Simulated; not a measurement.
# Muon sites in CaClF

Wanted: stable muon positions in CaClF, their energies and their couplings to electrons and nuclei. The muon is a hydrogen atom in the runs.

Program: an electronic-structure code. Level of theory: DFT, PBE, plane-wave PAW, PAW set soft_2, spin-polarised where the cell is neutral, scalar-relativistic. Results are calculated unless marked as measured.

**1. Starting point**

The cell holds 25 atoms: 8 Ca, 8 Cl, 8 F and 1 H. Cell: a = 7.788 Å, b = 7.788 Å, c = 8.764 Å, α = 116.4°, β = 116.4°, γ = 90.0°. It derives from CaClF (Rorisite). Nearest the centre at fractional (-0.002, -0.005, 0.503): H25 at 0.00 Å, Cl11 at 2.12 Å, Cl14 at 2.16 Å, Cl9 at 2.21 Å, Cl13 at 2.21 Å, Ca6 at 2.81 Å, Ca3 at 2.82 Å, Ca5 at 2.85 Å. The cell carries charge +1.

**2. Start at (-0.002, -0.005, 0.503), cell charge +1**

The muon is put into a void, 2.12 Å from the nearest atom. The cell has one electron fewer, as for a bare positive muon.

input.yaml reads:

```yaml
crystal:
  lattice:
    - [0.0, -7.788, 0.0]
    - [-7.788, 0.0, 0.0]
    - [3.894, 3.894, -6.818]
  atoms:
    - { symbol: Ca, position: [0.8481, 0.0981, 0.1962] }
    - { symbol: Ca, position: [0.3481, 0.0981, 0.1962] }
    - { symbol: Ca, position: [0.8481, 0.5981, 0.1962] }
    - { symbol: Ca, position: [0.3481, 0.5981, 0.1962] }
    - { symbol: Ca, position: [0.4019, 0.1519, 0.8038] }
    - { symbol: Ca, position: [0.9019, 0.1519, 0.8038] }
    - { symbol: Ca, position: [0.4019, 0.6519, 0.8038] }
    - { symbol: Ca, position: [0.9019, 0.6519, 0.8038] }
    - { symbol: Cl, position: [0.0716, 0.3216, 0.6432] }
    - { symbol: Cl, position: [0.5716, 0.3216, 0.6432] }
    - { symbol: Cl, position: [0.0716, 0.8216, 0.6432] }
    - { symbol: Cl, position: [0.5716, 0.8216, 0.6432] }
    - { symbol: Cl, position: [0.1784, 0.9284, 0.3568] }
    - { symbol: Cl, position: [0.6784, 0.9284, 0.3568] }
    - { symbol: Cl, position: [0.1784, 0.4284, 0.3568] }
    - { symbol: Cl, position: [0.6784, 0.4284, 0.3568] }
    - { symbol: F, position: [0.25, 0.25, 0.0] }
    - { symbol: F, position: [0.75, 0.25, 0.0] }
    - { symbol: F, position: [0.25, 0.75, 0.0] }
    - { symbol: F, position: [0.75, 0.75, 0.0] }
    - { symbol: F, position: [0.5, 0.5, 0.0] }
    - { symbol: F, position: [0.0, 0.5, 0.0] }
    - { symbol: F, position: [0.5, 0.0, 0.0] }
    - { symbol: F, position: [0.0, 0.0, 0.0] }
    - { symbol: H, position: [-0.00239, -0.00495, 0.50293] }
total_charge: 1
kpoints:
  mp_grid: { grid: [2, 2, 2] }
scf:
  lower_state_search: "off"
  occupations: { method: fermi_dirac, width: 0.02 }
hamiltonian:
  xc: pbe
output:
  efg:
    contact_densities: true
    quadrupole_moments_barn: { Ca: -0.0408, Cl: -0.08112 }
  forces: true
# [... lines on directions and stored grids left out ...]
relax:
  f_tol: 0.03
  max_steps: 35
```

Launch:

```
dft run input.yaml --threads 4 --pin off --max-ram 8192MiB --backend cpu --events-out ev --progress --plain --runs-dir out
```

Numbers of over 12 decimals in the logs are rounded to 6 here.

What it wrote:

```text
Engine: dft, x86_64-unknown-linux-gnu
Pseudopotentials: kind: paw
Pseudopotential: Ca, paw, valence charge 10, recommended cutoff 420 eV (normal), Ca.paw
Pseudopotential: Cl, paw, valence charge 7, recommended cutoff 420 eV (normal), Cl.paw
Pseudopotential: F, paw, valence charge 7, recommended cutoff 420 eV (normal), F.paw
Pseudopotential: H, paw, valence charge 1, recommended cutoff 420 eV (normal), H.paw
Functional definition: PBE
  parameter kappa = 0.804
  parameter beta = 0.066725
  exchange = pbe_x(kappa = kappa, mu = beta*pi^2/3)
  correlation = pbe_c(beta = beta)
Crystal: 25 atoms, lattice volume = 413.532 Å³
Basis set: ecut = 420 eV, 8115 PW (Γ), exchange–correlation on 108×108×120 points (8 copies of the dense FFT grid, shifted against one another)
Bands: 121, of which v1, the nominal top of the filled ones, is band 96 counted from 1 (95 counted from 0)
Symmetry: 1 space group operations
Space group: P1 (ITA 1), of the structure as read, at distance tolerance 7.5e-5 Å
k-points: 8
Non-local potential: Ca, projectors of the file, l = 0: 3, l = 1: 2, l = 2: 2
Non-local potential: Cl, projectors of the file, l = 0: 2, l = 1: 2, l = 2: 2
Non-local potential: F, projectors of the file, l = 0: 2, l = 1: 2, l = 2: 1
Non-local potential: H, projectors of the file, l = 0: 2, l = 1: 1
PAW form: soft (Blöchl's): semilocal exchange-correlation on the pseudo side does not see the compensation charge
PAW one-centre angular grid: Ca, 110 points (default); XC on 64 Gauss nodes
PAW one-centre angular grid: Cl, 110 points (default); XC on 64 Gauss nodes
PAW one-centre angular grid: F, 110 points (default); XC on 64 Gauss nodes
PAW one-centre angular grid: H, 110 points (default); XC on 64 Gauss nodes
Initial density: superposition of atomic densities (neutral atoms scaled as one to the charged cell's electrons: chi_scale 0, normalization atom), corrected by the library's trained network
Initial wavefunctions: pseudopotential atomic-orbital guess
Functional: x = pbe(κ = 0.804, μ = 0.219515), c = pbe(β = 0.066725)
SCF iter   1: F=—  HF=-29712.503903 eV  |F-HF|=—  |Δ(HF+E_count)|=         —  Δρ=1.87e-2  dr2=2.36e0  ethr=1.77e-3  ⟨swp⟩=8.1  Hψ=4506  notcnv=0  defer=83
preconditioner: auto → Resta (q_TF=auto, 2.401 Å⁻¹)  ε∞=3.2  [insulator: Δε(μ)=3.346 eV  Ē_g=16.504 eV  σ=0.020 eV  W_gap=1.00  n_scr=88 (ndim 8)  ℏωp=24.2 eV  f_vac=0.000  D(μ)=0.00/eV (n_scr^D=0)  ε∞_Penn≈3.2]
SCF iter   2: F=—  HF=-29711.832629 eV  |F-HF|=—  |Δ(HF+E_count)|=   6.71e-1  Δρ=7.06e-3  dr2=3.96e-1  ethr=1.23e-3  ⟨swp⟩=3.0  Hψ=1580  notcnv=0  defer=157
SCF iter   3: F=—  HF=-29711.695848 eV  |F-HF|=—  |Δ(HF+E_count)|=   1.37e-1  Δρ=3.37e-3  dr2=7.94e-2  ethr=2.06e-4  ⟨swp⟩=3.9  Hψ=1286  notcnv=0  defer=157
[...]
atom   5  Ca    -0.00210860    -0.00003316    -0.00723960
  atom   6  Ca    -0.00983648     0.00605994    -0.00936696
  atom   7  Ca     0.00097129    -0.00286965     0.00259678
  atom   8  Ca     0.00096054     0.00173315    -0.00181610
[...]
atom  22  F      0.00312603     0.00019213     0.00044088
  atom  23  F     -0.00328431    -0.00159873     0.00157840
  atom  24  F      0.00091498    -0.00202830     0.00293117
  atom  25  H      0.00626953     0.00758443     0.00502558
  max |Σ_I F_I| component: 3.93e-5 eV/Å
--- PAW observables at the nuclei: V_zz in 10²¹ V/m², potentials from the cell's mean, atoms counted from 1 ---
[...]
atom  24  F  V_zz =    +0.652988   η = 0.1805   by run symmetry: allowed
            electrostatic potential = -738.023206 V   contact ρ = 3126.683244 e/Å³
  atom  25  H  V_zz =    +0.605129   η = 0.4504   by run symmetry: allowed
            electrostatic potential = -36.868690 V   contact ρ = 2.223276 e/Å³
--- Band table (eV; the first three rows and the last of 8) ---
  k-point 0: bands = [... 92 lower, 4.7922, 4.8584, 4.8671, 4.9185, 10.3172, 10.5725, 11.2487, 11.3665, ... 21 higher]
  k-point 1: bands = [... 92 lower, 4.6668, 4.6933, 4.8040, 4.8183, 10.5366, 11.1374, 11.3380, 11.3894, ... 21 higher]
  k-point 2: bands = [... 92 lower, 4.6814, 4.7212, 4.7922, 4.8855, 10.4613, 11.4268, 11.5635, 11.6928, ... 21 higher]
  k-point 7: bands = [... 92 lower, 4.7605, 4.8311, 4.8408, 4.8440, 10.4000, 11.5658, 11.7740, 11.8012, ... 21 higher]
--- Relaxed structure (10 steps of the walk, 10 accepted, 0 SCFs on fresh bases) ---
  F+E_penalty+E_count = -29713.21659437 eV   max|allowed force component| = 9.835e-3 eV/Å
  atoms:
    - { symbol: Ca, position: [0.855918, 0.104833, 0.196171] }
    - { symbol: Ca, position: [0.345592, 0.108303, 0.194366] }
    - { symbol: Ca, position: [0.850406, 0.587909, 0.178946] }
    - { symbol: Ca, position: [0.350795, 0.599633, 0.195989] }
    - { symbol: Ca, position: [0.408717, 0.159690, 0.803911] }
    - { symbol: Ca, position: [0.909163, 0.171297, 0.821084] }
    - { symbol: Ca, position: [0.414185, 0.651020, 0.805705] }
    - { symbol: Ca, position: [0.903794, 0.654827, 0.804103] }
    - { symbol: Cl, position: [0.074285, 0.324766, 0.643360] }
    - { symbol: Cl, position: [0.578601, 0.320228, 0.639325] }
    - { symbol: Cl, position: [0.060593, 0.837507, 0.638126] }
    - { symbol: Cl, position: [0.578007, 0.828444, 0.643220] }
    - { symbol: Cl, position: [0.181801, 0.931026, 0.356881] }
    - { symbol: Cl, position: [0.699637, 0.922591, 0.362266] }
    - { symbol: Cl, position: [0.181206, 0.439328, 0.361100] }
    - { symbol: Cl, position: [0.685405, 0.434832, 0.357118] }
    - { symbol: F, position: [0.253902, 0.254973, 0.000403443] }
    - { symbol: F, position: [0.752911, 0.252834, 7.32616111702505e-5] }
    - { symbol: F, position: [0.258554, 0.758452, -1.6299889140265582e-6] }
    - { symbol: F, position: [0.754849, 0.753665, -1.6300402275463862e-5] }
    - { symbol: F, position: [0.505696, 0.504694, 7.205161878931885e-5] }
    - { symbol: F, position: [0.00675573, 0.506699, 8.000155229381974e-5] }
    - { symbol: F, position: [0.501171, 0.00103433, 0.000116077] }
    - { symbol: F, position: [0.00487014, 0.00579198, 0.000246185] }
    - { symbol: H, position: [-0.119203, -0.119328, 0.500286] }
[key lines of the parts left out:]
SCF converged after 7 iterations
Free energy (F): -29713.216594 eV
Fermi energy:    7.622840 eV
```

Run time: 21 s. Hardware: 4 threads of AMD EPYC 9R45 (Zen 5), shared host; peak memory 1.5 GiB.

The steps of the relaxation:

```
step  energy less that of the first step (eV)  largest force component (eV/Å)
   1                                   0.0000                          1.0077
   2                                  -0.5031                          0.3204
   3                                  -0.5545                          0.4080
   4                                  -0.6956                          0.8219
   5                                  -0.9500                          1.0302
   6                                  -1.1170                          0.9361
   7                                  -1.3596                          0.4903
   8                                  -1.4796                          0.2639
   9                                  -1.5417                          0.0702
  10                                  -1.5480                          0.0098
```

The atoms that moved most (Å):

```
atom      dx      dy      dz  length
 H25   0.880   0.899   0.018   1.259
Cl14   0.067  -0.144  -0.037   0.163
Cl11  -0.144   0.066   0.035   0.162
 Ca3   0.012  -0.085   0.118   0.146
 Ca6  -0.084   0.011  -0.118   0.145
 F19  -0.066  -0.067   0.000   0.094
 Ca7   0.014  -0.088  -0.013   0.090
 Ca2  -0.087   0.012   0.013   0.088
```

The relaxed structure:

```xyz
25
Lattice="0.0000 -7.7880 0.0000 -7.7880 0.0000 0.0000 3.8940 3.8940 -6.8180" Properties=species:S:1:pos:R:3 pbc="T T T"
Ca   -0.0525   -5.9020   -1.3375
Ca   -0.0866   -1.9346   -1.3252
Ca   -3.8818   -5.9262   -1.2201
Ca   -3.9068   -1.9688   -1.3363
Ca    1.8868   -0.0527   -5.4811
Ca    1.8632   -3.8833   -5.5982
Ca   -1.9327   -0.0883   -5.4933
Ca   -1.9686   -3.9076   -5.4824
Cl   -0.0240    1.9267   -4.3864
Cl   -0.0044   -2.0166   -4.3589
Cl   -4.0376    2.0130   -4.3507
Cl   -3.9472   -1.9968   -4.3855
Cl   -5.8611   -0.0262   -2.4332
Cl   -5.7745   -4.0381   -2.4699
Cl   -2.0154   -0.0051   -2.4620
Cl   -1.9959   -3.9473   -2.4348
F    -1.9842   -1.9758   -0.0028
F    -1.9688   -5.8634   -0.0005
F    -5.9068   -2.0136    0.0000
F    -5.8696   -5.8788    0.0001
F    -3.9303   -3.9381   -0.0005
F    -3.9459   -0.0523   -0.0005
F    -0.0076   -3.9027   -0.0008
F    -0.0441   -0.0370   -0.0017
H     2.8774    2.8765   -3.4109
```

Nearest to the muon at the end: Cl 1.55 Å, Cl 1.55 Å, Ca 2.62 Å, Ca 2.62 Å, Cl 3.21 Å, Cl 3.21 Å. The second moment of the nuclear dipoles gives a zero-field width Δ of 0.165 μs⁻¹.

**3. Start at (-0.002, -0.005, 0.503), neutral cell**

The muon is put into a void, 2.12 Å from the nearest atom. The cell keeps the electron, as for muonium.

input.yaml, as its differences from that of step 2:

```diff
@@ -30,4 +30,5 @@
     - { symbol: F, position: [0.0, 0.0, 0.0] }
-    - { symbol: H, position: [-0.00239, -0.00495, 0.50293] }
-total_charge: 1
+    - { symbol: H, position: [-0.00239, -0.00495, 0.50293], spin: 0.8 }
+magnetization:
+  spin_polarized: true
 kpoints:
```

What it wrote:

```text
[...]
Crystal: 25 atoms, lattice volume = 413.532 Å³
Basis set: ecut = 420 eV, 8115 PW (Γ), exchange–correlation on 108×108×120 points (8 copies of the dense FFT grid, shifted against one another)
Bands: 122, of which v1, the nominal top of the filled ones, is band 97 counted from 1 (96 counted from 0)
Symmetry: 1 space group operations
[...]
k-points: 8
[...]
Starting moments: Σ|m| = 0.8 μB on 1 of 25 sites
[...]
SCF iter   1: F=—  HF=-29735.876994 eV  |F-HF|=—  |Δ(HF+E_count)|=         —  Δρ=9.28e-2 (↑9.26e-2 ↓9.28e-2)  dr2=1.55e2  dr2_m=2.07e-2  M=1.000 μB ∫|m|=1.013 μB  β_m=0.30  ethr=3.10e-3  ⟨swp⟩=12.1  Hψ=11589  notcnv=0  defer=1
[...]
spin=Collinear: Resta preconditioning applied to the charge; magnetization (m = ρ↑ − ρ↓) channel mixes plain (no charge-response kernel on spin).
[...]
- { symbol: Ca, position: [0.899688, 0.651301, 0.803116] }
    - { symbol: Cl, position: [0.067475, 0.344865, 0.635245] }
    - { symbol: Cl, position: [0.569766, 0.319387, 0.639836] }
    - { symbol: Cl, position: [0.067473, 0.789870, 0.635241] }
    - { symbol: Cl, position: [0.569766, 0.819941, 0.639835] }
    - { symbol: Cl, position: [0.175280, 0.927389, 0.355292] }
    - { symbol: Cl, position: [0.679708, 0.927390, 0.355293] }
    - { symbol: Cl, position: [0.179713, 0.422953, 0.346423] }
    - { symbol: Cl, position: [0.666408, 0.422954, 0.346424] }
    - { symbol: F, position: [0.244140, 0.244039, -0.011406] }
    - { symbol: F, position: [0.748360, 0.248262, -0.00296393] }
    - { symbol: F, position: [0.252023, 0.751925, 0.00435775] }
    - { symbol: F, position: [0.749518, 0.749417, -0.00065509] }
    - { symbol: F, position: [0.497360, 0.497188, -0.00486413] }
    - { symbol: F, position: [-0.00253418, 0.497187, -0.00486623] }
    - { symbol: F, position: [0.497357, -0.00256927, -0.00486515] }
    - { symbol: F, position: [-0.00253239, -0.00256995, -0.00486731] }
    - { symbol: H, position: [0.053454, 0.053368, 0.607254] }
[key lines of the parts left out:]
SCF converged after 6 iterations
Magnetization: 1.0000 μB (97.0000 up, 96.0000 down)
Free energy (F): -29704.443551 eV
Fermi energy:    7.776146 eV
```

It took 36 s on 4 threads; peak memory 1.7 GiB.

The steps of the relaxation:

```csv
step,energy less that of the first step (eV),largest force component (eV/Å)
1,0.0000,0.6859
2,-0.0902,0.3735
3,-0.1590,0.0915
4,-0.1689,0.0805
5,-0.1740,0.1062
6,-0.2012,0.1845
7,-0.2221,0.1623
8,-0.2586,0.0670
9,-0.2604,0.0104
```

The atoms that moved most (Å):

```
atom      dx      dy      dz  length
 H25  -0.048  -0.029  -0.711   0.713
Cl11   0.216   0.001   0.054   0.223
 Cl9  -0.212   0.001   0.054   0.219
Cl16   0.002   0.053   0.071   0.088
Cl15   0.002  -0.051   0.071   0.087
 F17   0.002   0.001   0.078   0.078
 Ca3   0.014   0.001   0.032   0.035
 Ca4   0.011   0.001   0.032   0.034
```

Final coordinates:

```cif
data_structure
_symmetry_space_group_name_H-M 'P 1'
_symmetry_Int_Tables_number 1
_cell_length_a 7.7880
_cell_length_b 7.7880
_cell_length_c 8.7642
_cell_angle_alpha 116.379
_cell_angle_beta 116.379
_cell_angle_gamma 90.000
_cell_volume 413.53
loop_
_atom_site_label
_atom_site_type_symbol
_atom_site_fract_x
_atom_site_fract_y
_atom_site_fract_z
_atom_site_occupancy
Ca1 Ca 0.84560 0.09701 0.19151 1
Ca2 Ca 0.34559 0.09664 0.19148 1
Ca3 Ca 0.84560 0.59398 0.19151 1
Ca4 Ca 0.34559 0.59433 0.19148 1
Ca5 Ca 0.40025 0.14975 0.80000 1
Ca6 Ca 0.89944 0.14975 0.80001 1
Ca7 Ca 0.40313 0.65130 0.80312 1
Ca8 Ca 0.89969 0.65130 0.80312 1
Cl9 Cl 0.06747 0.34487 0.63524 1
Cl10 Cl 0.56977 0.31939 0.63984 1
Cl11 Cl 0.06747 0.78987 0.63524 1
Cl12 Cl 0.56977 0.81994 0.63983 1
Cl13 Cl 0.17528 0.92739 0.35529 1
Cl14 Cl 0.67971 0.92739 0.35529 1
Cl15 Cl 0.17971 0.42295 0.34642 1
Cl16 Cl 0.66641 0.42295 0.34642 1
F17 F 0.24414 0.24404 0.98859 1
F18 F 0.74836 0.24826 0.99704 1
F19 F 0.25202 0.75192 0.00436 1
F20 F 0.74952 0.74942 0.99934 1
F21 F 0.49736 0.49719 0.99514 1
F22 F 0.99747 0.49719 0.99513 1
F23 F 0.49736 0.99743 0.99513 1
F24 F 0.99747 0.99743 0.99513 1
H25 H 0.05345 0.05337 0.60725 1
```

Nearest to the muon at the end: Cl 2.17 Å, Cl 2.17 Å, Ca 2.35 Å, Ca 2.35 Å, Cl 2.58 Å, Cl 2.58 Å. The cell keeps 1.00 μB; muon coupling A_iso 3683 MHz.

**4. Start at (-0.050, 0.195, 0.428), cell charge +1**

The muon is put 1.48 Å from its nearest atom, a rough guess at a bonding site. The cell has one electron fewer, as for a bare positive muon.

input.yaml, as its differences from that of step 3:

```diff
@@ -30,5 +30,4 @@
     - { symbol: F, position: [0.0, 0.0, 0.0] }
-    - { symbol: H, position: [-0.00239, -0.00495, 0.50293], spin: 0.8 }
-magnetization:
-  spin_polarized: true
+    - { symbol: H, position: [-0.05004, 0.19491, 0.428] }
+total_charge: 1
 kpoints:
@@ -45,3 +44,2 @@
   forces: true
-# [... lines on directions and stored grids left out ...]
 relax:
```

What it wrote:

```text
[...]
Crystal: 25 atoms, lattice volume = 413.532 Å³
Basis set: ecut = 420 eV, 8115 PW (Γ), exchange–correlation on 108×108×120 points (8 copies of the dense FFT grid, shifted against one another)
Bands: 121, of which v1, the nominal top of the filled ones, is band 96 counted from 1 (95 counted from 0)
Symmetry: 1 space group operations
[...]
k-points: 8
[...]
SCF iter   1: F=—  HF=-29711.291466 eV  |F-HF|=—  |Δ(HF+E_count)|=         —  Δρ=1.69e-2  dr2=2.00e0  ethr=1.77e-3  ⟨swp⟩=9.1  Hψ=4834  notcnv=0  defer=70
[...]
SCF iter   7: F=-29710.525898 eV  HF=-29710.525898 eV  |F-HF|=2.65e-7  |Δ(HF+E_count)|=   1.10e-5  Δρ=3.35e-5  dr2=3.06e-6  ethr=1.17e-8  ⟨swp⟩=4.0  Hψ=2872  notcnv=0
SCF 1 converged in 7 iterations: F = -29710.525898 eV  dr2 = 3.06e-6
[...]
- { symbol: Ca, position: [0.412238, 0.662037, 0.802615] }
    - { symbol: Ca, position: [0.901886, 0.656645, 0.801178] }
    - { symbol: Cl, position: [0.058895, 0.308688, 0.635240] }
    - { symbol: Cl, position: [0.575907, 0.322234, 0.640124] }
    - { symbol: Cl, position: [0.072435, 0.825706, 0.640120] }
    - { symbol: Cl, position: [0.576626, 0.826434, 0.636376] }
    - { symbol: Cl, position: [0.179762, 0.933392, 0.354086] }
    - { symbol: Cl, position: [0.698221, 0.948014, 0.359772] }
    - { symbol: Cl, position: [0.179082, 0.428878, 0.357544] }
    - { symbol: Cl, position: [0.683588, 0.429558, 0.354087] }
    - { symbol: F, position: [0.251939, 0.252682, -0.00298633] }
    - { symbol: F, position: [0.750878, 0.254650, -0.00303129] }
    - { symbol: F, position: [0.256771, 0.749080, -0.00273427] }
    - { symbol: F, position: [0.752878, 0.753655, -0.00293073] }
    - { symbol: F, position: [0.499278, 0.506570, -0.00273556] }
    - { symbol: F, position: [0.0028798, 0.501742, -0.00298463] }
    - { symbol: F, position: [0.503857, 0.00267565, -0.00293018] }
    - { symbol: F, position: [0.00485244, 0.00067294, -0.00303987] }
    - { symbol: H, position: [-0.121193, 0.128596, 0.497482] }
[key lines of the parts left out:]
SCF converged after 7 iterations
Free energy (F): -29713.216651 eV
Fermi energy:    7.626768 eV
```

The job ended after 13 s (4 threads; peak memory 1.5 GiB; 48 s of CPU time).

The steps of the relaxation:

| step | energy less that of the first step (eV) | largest force component (eV/Å) |
| --- | --- | --- |
| 1 | 0.0000 | 7.7207 |
| 2 | -1.5169 | 3.5629 |
| 3 | -2.0602 | 0.7190 |
| 4 | -2.2518 | 0.4464 |
| 5 | -2.3807 | 0.4407 |
| 6 | -2.5126 | 0.4101 |
| 7 | -2.6297 | 0.2606 |
| 8 | -2.6870 | 0.0578 |
| 9 | -2.6908 | 0.0113 |

The atoms that moved most (Å):

```
atom      dx      dy      dz  length
 H25   0.787   0.825  -0.474   1.234
Cl14  -0.141  -0.143  -0.020   0.202
 Ca1  -0.081  -0.083   0.138   0.181
 Ca7  -0.084  -0.085   0.008   0.120
 Cl9   0.070   0.068   0.054   0.111
Cl12  -0.064  -0.066   0.047   0.103
 Ca6   0.016   0.015  -0.096   0.099
 F19  -0.003  -0.063   0.019   0.066
```

Nearest to the muon at the end: Cl 1.54 Å, Cl 1.55 Å, Ca 2.62 Å, Ca 2.62 Å, Cl 3.21 Å, Cl 3.21 Å. The second moment of the nuclear dipoles gives a zero-field width Δ of 0.165 μs⁻¹.

[end of part 1 of 2]

[Logs are printed without paths, hosts, clocks, repeated set-up lines and the standing remarks that a program may print on its own settings, such as how far it seeks lower states.]

[Hosts, paths, dates, database ids (printed as entryN), source tags and the programs' standing remarks are cut or masked in the printed files.]
